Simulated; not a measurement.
# Bands by layer and vacuum level of bilayer ZnGa2S4, part 5 of 5

How far below the vacuum do the levels of bilayer ZnGa2S4 lie, and where along the normal do they sit?

DFT, LDA, plane-wave PAW, default files, scalar-relativistic.

So far, work function, upper face (eV): step 3 (relaxation) 4.11; step 4 (bands by layer) 4.11; step 5 (before relaxation) 4.14.

### 6. Other settings

This step: DFT, LDA, plane-wave PAW, default files, scalar-relativistic; changed: scf.occupations.width = 0.025, scf.occupations.method = "cold", scf.mixing.preconditioner = "none".

Some settings are changed to see whether the read-outs move.

Contents of input.yaml:

```yaml
crystal:
  lattice:
    - [3.7311184451, -3.0e-10, 0.0]
    - [-1.8655592223, 3.2312433581, 0.0]
    - [0.0, 0.0, 36.2327285451]
  atoms:
    - { symbol: S, position: [0.0, 0.0, 0.7741581874] }
    - { symbol: Ga, position: [0.6666666667, 0.3333333333, 0.7490047266] }
    - { symbol: S, position: [0.6666666667, 0.3333333333, 0.6882981305] }
    - { symbol: Ga, position: [0.3333333333, 0.6666666667, 0.6500833866] }
    - { symbol: S, position: [0.0, 0.0, 0.6199114548] }
    - { symbol: Zn, position: [0.0, 0.0, 0.5531318266] }
    - { symbol: S, position: [0.3333333333, 0.6666666667, 0.5370980116] }
    - { symbol: S, position: [0.0, 0.0, 0.4646597243] }
    - { symbol: Ga, position: [0.3333333333, 0.6666666667, 0.440875809] }
    - { symbol: S, position: [0.3333333333, 0.6666666667, 0.3795888544] }
    - { symbol: Ga, position: [0.6666666667, 0.3333333333, 0.3421889152] }
    - { symbol: S, position: [0.0, 0.0, 0.3116199451] }
    - { symbol: Zn, position: [0.0, 0.0, 0.2444706987] }
    - { symbol: S, position: [0.6666666667, 0.3333333333, 0.2280203193] }
kpoints:
  mp_grid: { grid: [12, 12, 1] }
scf:
  occupations: { method: cold, width: 0.025 }
  n_extra_bands: 15
  mixing: { preconditioner: none }
hamiltonian:
  xc: lda
  pseudopotentials: { kind: paw }
output:
  forces: true
  write_potential: true
  volumetric_format: []
  dos:
    projected: true
    de: 0.05
    e_range: [-30, 12]
    method: { smearing: { sigma: 0.15, scheme: gaussian } }
efield:
  axis: 3
  dipole_correction: true
```

The run is started by

```
$ dft run input.yaml --threads 8 --pin off --max-ram 20480MiB --backend cpu --events-out ev --progress --plain --runs-dir out
```

Numbers of over 12 decimals in the logs are rounded to 6 here.

The program printed:

```text
[...]
Crystal: 14 atoms, lattice volume = 436.827 Å³
Basis set: ecut = 420 eV, 8605 PW (Γ)
Bands: 77, of which v1, the nominal top of the filled ones, is band 62 counted from 1 (61 counted from 0)
Symmetry: 6 space group operations
[...]
k-points: 19 of 144 (time reversal used)
[...]
SCF iter   1: F=—  HF=-28285.012386 eV  |F-HF|=—  |Δ(HF+E_count)|=         —  Δρ=5.82e-3  dr2=2.60e0  ethr=1.77e-3  p=0.118 e·Å  D=4.88e-2 V/Å  ΔV_dip=-1.77 eV  dr2_dipole=2.72e0  V_vac-E_F(+/−)=4.82/6.59 eV  ⟨swp⟩=8.2  Hψ=6456  notcnv=0  defer=32
[...]
SCF iter  21: F=-28284.807157 eV  HF=-28284.807157 eV  |F-HF|=2.00e-7  |Δ(HF+E_count)|=   2.93e-8  S|Δr|=    0.00e0  Δρ=1.06e-6  dr2=9.53e-8  ethr=8.06e-11  p=0.202 e·Å  D=8.35e-2 V/Å  ΔV_dip=-3.03 eV  dr2_dipole=1.07e-7  V_vac-E_F(+/−)=4.14/7.17 eV  ⟨swp⟩=30.3  Hψ=16862  notcnv=0
SCF 1 converged in 21 iterations: F = -28284.807157 eV  dr2 = 9.53e-8
[...]
SCF converged after 21 iterations
Stability not checked: this state was not tested for a lower state beside it, because cold or Methfessel-Paxton smearing, or corrected tetrahedra, fill the levels in a way that the test cannot read (fill_not_monotonic; see scf.lower_state_search)
Free energy (F): -28284.807157 eV
[...]
Internal energy: -28284.806702 eV  (E = F + TS)
E sigma→0 (E₀):  -28284.807005 eV
Entropy (-TS):   -0.000455 eV (-0.032 meV/atom)
Fermi energy:    2.310024 eV
Dipole field:    D = 0.083800 V/Å  (p = 0.202299 e·Å, saw-weighted, corrected)
Work function:   Φ+ = 4.1385 eV   Φ− = 7.1748 eV
[...]
--- Forces (eV/Å), atoms counted from 1 ---
  atom   1  S     -0.00000000    -0.00000000     0.09101906
  atom   2  Ga     0.00000000     0.00000000     0.09984412
  atom   3  S     -0.00000000     0.00000000    -0.00661693
  atom   4  Ga     0.00000000    -0.00000000     0.01484618
  atom   5  S      0.00000000     0.00000000     0.02255680
  atom   6  Zn     0.00000000     0.00000000    -0.01530337
  atom   7  S     -0.00000000    -0.00000000    -0.00211228
  atom   8  S      0.00000000     0.00000000     0.00003417
  atom   9  Ga     0.00000000    -0.00000000     0.00979805
  atom  10  S      0.00000000     0.00000000    -0.02038314
  atom  11  Ga     0.00000000     0.00000000     0.00089161
  atom  12  S     -0.00000000    -0.00000000     0.00006183
  atom  13  Zn     0.00000000     0.00000000    -0.08925170
  atom  14  S      0.00000000     0.00000000    -0.10255320
  max |Σ_I F_I| component: 2.83e-3 eV/Å
--- Band table (eV; the first three rows and the last of 19) ---
  k-point 0: bands = [... 58 lower, 1.9643, 2.1116, 2.1116, 2.6798, 2.6798, 2.7119, 3.2462, 3.6388, ... 11 higher]
  k-point 1: bands = [... 58 lower, 1.9053, 1.9934, 2.2153, 2.2973, 2.5618, 3.0883, 3.4338, 3.9043, ... 11 higher]
  k-point 2: bands = [... 58 lower, 1.5071, 1.6950, 1.9347, 2.2647, 2.8641, 3.3926, 3.7135, 4.1251, ... 11 higher]
  k-point 18: bands = [... 58 lower, 0.2365, 0.8155, 1.2157, 2.0076, 3.3638, 4.1227, 4.2147, 5.1707, ... 11 higher]
```

The job ended after 25 s (8 threads of Arm Neoverse V2, shared host; peak memory 1.7 GiB).

Numbers from this step:

```
free energy                                    : -28284.8072 eV
energy at zero smearing                        : -28284.8070 eV
Fermi energy                                   : 2.310 eV
share of occupied states in no projected shell : 0.0061 of the occupied states in the window
DOS at the Fermi level                         : 2.033 states/eV/cell
work function, lower face                      : 7.170 eV
```

The two runs compared:

```
                               quantity  this run  base run  difference
         work function, upper face (eV)    4.1442    4.1143      0.0299
         work function, lower face (eV)    7.1697    7.1351      0.0346
DOS at the Fermi level (states/eV/cell)    2.0331    1.8531       0.180
```

One result that differs is the work function, lower face, 7.17 eV against 7.14 eV.

The work function move by 0.03 eV at most against the base run, so this change doesn't matter for them.

### 7. Summary of results

* work function: 4.11 eV (other face 7.14 eV)

What this shows: The Fermi level of bilayer ZnGa2S4 lies 4.11 eV (other face 7.14 eV) below the vacuum. At 21.2 eV the valence spectrum has its highest listed peaks within 10.7 eV at 1.1 eV (S 3p), 2.4 eV (S 3p), 3.7 eV (S 3p), 4.2 eV (S 3p) and 5.0 eV (S 3p). At 1486.7 eV the valence spectrum has its highest listed peaks within 13 eV at 4.3 eV (S 3p) and 6.4 eV (Zn 3d), and the deeper Ga 3d line at 16.0 eV is higher still (without the spin–orbit splitting that a measurement shows). The shell named is the one with most of the intensity, cross sections included, not always the one with most states there. In the main run, from 1486.7 eV towards hard X-rays the S 3s share grows by 39 points, as its cross section falls more slowly with photon energy than those of the shells it gains on. With the starting positions, the work function moves from 4.11 to 4.14 eV. The structure comes from a computed Materials Project entry, not from a measurement. The in-plane lattice is the parent's, not this functional's own. Semilocal functionals put filled localised shells such as Ga 3d too near the top of the filled states. The program warns of density or levels in the vacuum in some of these runs, so vacuum levels and energy differences can be a little off.

[Logs are printed without paths, hosts, clocks, repeated set-up lines and the standing remarks that a program may print on its own settings, such as how far it seeks lower states.]

[Hosts, paths, dates, database ids (printed as entryN), source tags and the programs' standing remarks are cut or masked in the printed files.]

[Maps of the electrostatic potential energy from the program leave out the sawtooth potential of an applied field or a dipole correction, so their vacuum need not be flat; work functions include it.]
